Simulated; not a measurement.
# Dielectric function and optical constants of Cs2CdCl4, part 2 of 2

What colour and refractive index does Cs2CdCl4 have at this level of theory?

DFT, PBEsol, plane-wave PAW, default files, scalar-relativistic, independent-particle optical response without local fields.

So far. Step 2 (Ground state and bands): There is a gap, 3.26 eV on the path, so no carriers' term is needed. The cell is left with a pressure of 0.0 GPa and forces up to 0.37 eV/Å, as it stands unrelaxed at this level.

### Step 3. Spectrum (continued)

The Re ε by photon energy:

| photon energy (eV) | E ∥ x or y | E ∥ z |
| --- | --- | --- |
| 0.0 | 3.27 | 3.28 |
| 0.5 | 3.28 | 3.29 |
| 1.0 | 3.30 | 3.32 |
| 1.5 | 3.35 | 3.37 |
| 2.0 | 3.43 | 3.44 |
| 2.5 | 3.54 | 3.54 |
| 3.0 | 3.71 | 3.69 |
| 3.5 | 4.01 | 3.95 |
| 4.0 | 4.75 | 4.58 |
| 4.5 | 4.31 | 4.19 |
| 5.0 | 3.94 | 4.28 |
| 5.5 | 4.40 | 5.34 |
| 6.0 | 4.92 | 5.69 |
| 6.5 | 3.25 | 3.70 |
| 7.0 | 3.78 | 4.08 |
| 7.5 | 3.76 | 3.39 |
| 8.0 | 3.51 | 2.12 |
| 8.5 | 1.30 | 2.44 |
| 9.0 | 1.79 | 1.60 |
| 9.5 | 0.895 | 1.40 |
| 10.0 | 1.41 | 1.38 |
| 10.5 | 1.87 | 1.86 |
| 11.0 | 2.06 | 1.75 |
| 11.5 | 2.23 | 1.37 |
| 12.0 | 1.68 | 2.03 |
| 12.5 | 0.610 | 0.582 |
| 13.0 | 1.65 | 1.02 |
| 13.5 | 1.31 | 0.316 |
| 14.0 | 0.237 | 0.221 |

Values under 1 per cm are given as 1. The absorption coefficient by photon energy:

| photon energy (eV) | E ∥ x or y (1/cm) | E ∥ z (1/cm) |
| --- | --- | --- |
| 0.0 | 1 | 1 |
| 0.5 | 1 | 1 |
| 1.0 | 1 | 1 |
| 1.5 | 1 | 1 |
| 2.0 | 1 | 1 |
| 2.5 | 1 | 1 |
| 3.0 | 1 | 1 |
| 3.5 | 1 | 1 |
| 4.0 | 46433 | 45087 |
| 4.5 | 1.5e5 | 97168 |
| 5.0 | 1.6e5 | 84110 |
| 5.5 | 1.4e5 | 92041 |
| 6.0 | 3.0e5 | 3.5e5 |
| 6.5 | 4.0e5 | 4.3e5 |
| 7.0 | 3.9e5 | 5.3e5 |
| 7.5 | 6.0e5 | 7.1e5 |
| 8.0 | 6.5e5 | 7.6e5 |
| 8.5 | 9.5e5 | 7.5e5 |
| 9.0 | 8.3e5 | 8.5e5 |
| 9.5 | 9.5e5 | 9.0e5 |
| 10.0 | 7.0e5 | 8.7e5 |
| 10.5 | 6.8e5 | 7.6e5 |
| 11.0 | 8.3e5 | 9.2e5 |
| 11.5 | 8.7e5 | 9.9e5 |
| 12.0 | 1.3e6 | 1.0e6 |
| 12.5 | 1.3e6 | 1.3e6 |
| 13.0 | 1.1e6 | 1.4e6 |
| 13.5 | 1.6e6 | 1.6e6 |
| 14.0 | 1.9e6 | 1.7e6 |

The reflectivity at normal incidence has structure finer than the step of the table below, so its rows give means over 0.5 eV, whole bins alone (the curve runs from 0 to 14 eV). Peaks (eV: height): E ∥ x or y 6.15: 18.1, 8.30: 23.3, 9.20: 17.8, 12.30: 21.6; E ∥ z 6.15: 21.8, 7.70: 21.6, 8.70: 17.9, 11.35: 15.4, 12.35: 22.6.

Table of reflectivity at normal incidence by photon energy; means over each step:

| photon energy (eV) | E ∥ x or y (%) | E ∥ z (%) |
| --- | --- | --- |
| 0.5 | 8.31 | 8.38 |
| 1.0 | 8.43 | 8.48 |
| 1.5 | 8.62 | 8.67 |
| 2.0 | 8.92 | 8.95 |
| 2.5 | 9.37 | 9.36 |
| 3.0 | 10.0 | 9.97 |
| 3.5 | 11.2 | 11.0 |
| 4.0 | 13.7 | 13.0 |
| 4.5 | 13.5 | 12.4 |
| 5.0 | 12.3 | 12.6 |
| 5.5 | 13.5 | 15.9 |
| 6.0 | 16.7 | 19.9 |
| 6.5 | 14.4 | 16.2 |
| 7.0 | 14.6 | 17.7 |
| 7.5 | 17.5 | 19.8 |
| 8.0 | 18.4 | 17.0 |
| 8.5 | 19.9 | 16.5 |
| 9.0 | 16.4 | 16.2 |
| 9.5 | 15.6 | 15.5 |
| 10.0 | 10.1 | 13.1 |
| 10.5 | 9.76 | 12.0 |
| 11.0 | 11.8 | 14.3 |
| 11.5 | 13.4 | 14.1 |
| 12.0 | 18.5 | 16.0 |
| 12.5 | 17.9 | 18.9 |
| 13.0 | 13.4 | 18.4 |
| 13.5 | 20.6 | 21.3 |

The loss function −Im 1/ε at q → 0 has structure finer than the step of the table below, so its rows give means over 0.5 eV, whole bins alone (the curve runs from 0 to 14 eV). Peaks (eV: height): E ∥ x or y 9.65: 0.392, 12.70: 0.382; E ∥ z 10.10: 0.320, 11.50: 0.309, 12.50: 0.354, 13.90: 0.351.

Table of loss function −Im 1/ε at q → 0 by energy loss; means over each step:

| energy loss (eV) | E ∥ x or y | E ∥ z |
| --- | --- | --- |
| 3.0 | 0 | 0 |
| 3.5 | 6.1e-5 | 9.2e-6 |
| 4.0 | 0.0226 | 0.0201 |
| 4.5 | 0.0652 | 0.0463 |
| 5.0 | 0.0722 | 0.0371 |
| 5.5 | 0.0592 | 0.0338 |
| 6.0 | 0.0855 | 0.0773 |
| 6.5 | 0.136 | 0.131 |
| 7.0 | 0.117 | 0.121 |
| 7.5 | 0.135 | 0.155 |
| 8.0 | 0.151 | 0.217 |
| 8.5 | 0.233 | 0.211 |
| 9.0 | 0.255 | 0.252 |
| 9.5 | 0.338 | 0.282 |
| 10.0 | 0.335 | 0.305 |
| 10.5 | 0.268 | 0.268 |
| 11.0 | 0.237 | 0.265 |
| 11.5 | 0.223 | 0.292 |
| 12.0 | 0.232 | 0.242 |
| 12.5 | 0.345 | 0.319 |
| 13.0 | 0.293 | 0.295 |
| 13.5 | 0.241 | 0.325 |

At chosen wavelengths:

| wavelength (nm) | n xy | k xy | R (%) xy | 1/α xy | n z | k z | R (%) z | 1/α z |
| --- | --- | --- | --- | --- | --- | --- | --- | --- |
| 1064 | 1.82 | 0.000 | 8.5 | over 1 mm | 1.83 | 0.000 | 8.5 | over 1 mm |
| 800 | 1.83 | 0.000 | 8.6 | over 1 mm | 1.84 | 0.000 | 8.7 | over 1 mm |
| 532 | 1.87 | 0.000 | 9.2 | over 1 mm | 1.87 | 0.000 | 9.2 | over 1 mm |
| 450 | 1.90 | 0.000 | 9.7 | over 1 mm | 1.90 | 0.000 | 9.6 | over 1 mm |
| 308 | 2.19 | 0.129 | 14.0 | 189 nm | 2.14 | 0.123 | 13.3 | 199 nm |
| 248 | 2.01 | 0.308 | 12.2 | 64 nm | 2.08 | 0.166 | 12.5 | 119 nm |
| 193 | 1.92 | 0.672 | 14.5 | 23 nm | 2.01 | 0.689 | 15.6 | 22 nm |

Rows near the edge hang on the gap, which this functional as a rule makes too small, and phonon-assisted absorption is left out.

Through 1 µm of it, D65 light comes out colourless (x = 0.314, y = 0.330; 83 % transmitted).

The f-sum over the summed bands holds 43.3 of the cell's 66 electrons outside the frozen cores, 20 of which lie in bands more than 12 eV below the Fermi level, whose transitions come at higher energies. Up to 14 eV the strength has a mean oscillator energy of 9.1 eV, and these transitions give 81 % of ε∞ − 1 along x; the rest comes from higher ones.

### Step 4. Summary of results

| Item | Value |
| --- | --- |
| gap on the path | 3.26 eV |
| least direct gap on the path | 3.85 eV |
| electronic dielectric constant ε∞, mean over x, y and z (by symmetry where fewer were run) (independent particles) | 3.27 |
| absorption onset, first axis (α over 10⁴ cm⁻¹, or the direct gap if that lies higher) | 3.85 eV |
| main peak of Im epsilon, first axis | 8.27 eV |

**Reading.** At this level (PBEsol, independent particles) Cs2CdCl4 has a mean ε∞ = 3.27 and n = 1.81 at 1550 nm (E ∥ x); absorption sets in near 3.9 eV, and Im ε peaks at 8.3 eV (E ∥ x). The gap is indirect (3.26 eV), so absorption without phonons can begin only at the direct gap of 3.85 eV. Absorption passes 10⁴ cm⁻¹ from the direct gap on, 3.85 eV, in the ultraviolet, so the visible is passed. Distinct maxima of Im ε, read by a parabola through the highest points, lie at 7.65 eV (3.5), 8.27 eV (4.7), 9.16 eV (3.2) and 12.21 eV (3.6) for E ∥ x or y. The static values by axis are 3.27 (xy), 3.28 (z). The f-sum over the summed bands holds 43.3 of the cell's 66 electrons outside the frozen cores, 20 of which lie in bands more than 12 eV below the Fermi level, whose transitions come at higher energies. Up to 14 eV the strength has a mean oscillator energy of 9.1 eV, and these transitions give 81 % of ε∞ − 1 along x; the rest comes from higher ones. Through 1 µm of it, D65 light comes out colourless (x = 0.314, y = 0.330; 83 % transmitted). Excitons and phonon-assisted transitions are missing, and so are local fields; PBEsol gaps are as a rule too small, which pulls the onset down and ε∞ up. In the base run ε includes the program's bounded estimate of what the bands above those summed add. Spin-orbit coupling is left out although heavy atoms are present.

Wall times of the underlying runs (PBEsol, Cs2CdCl4, 7 atoms, k-mesh 7×7×7, cutoff 420 eV), all on 4 threads of Intel Xeon at 2.50GHz (Skylake/Cascade Lake), shared host:

| run | dense mesh | wall time |
| --- | --- | --- |
| SCF and bands | – | 25 s |
| SCF and optical response | 6×6×6 | 2.7 min |

[Hosts, paths, dates, database ids (printed as entryN), source tags and the programs' standing remarks are cut or masked in the printed files.]
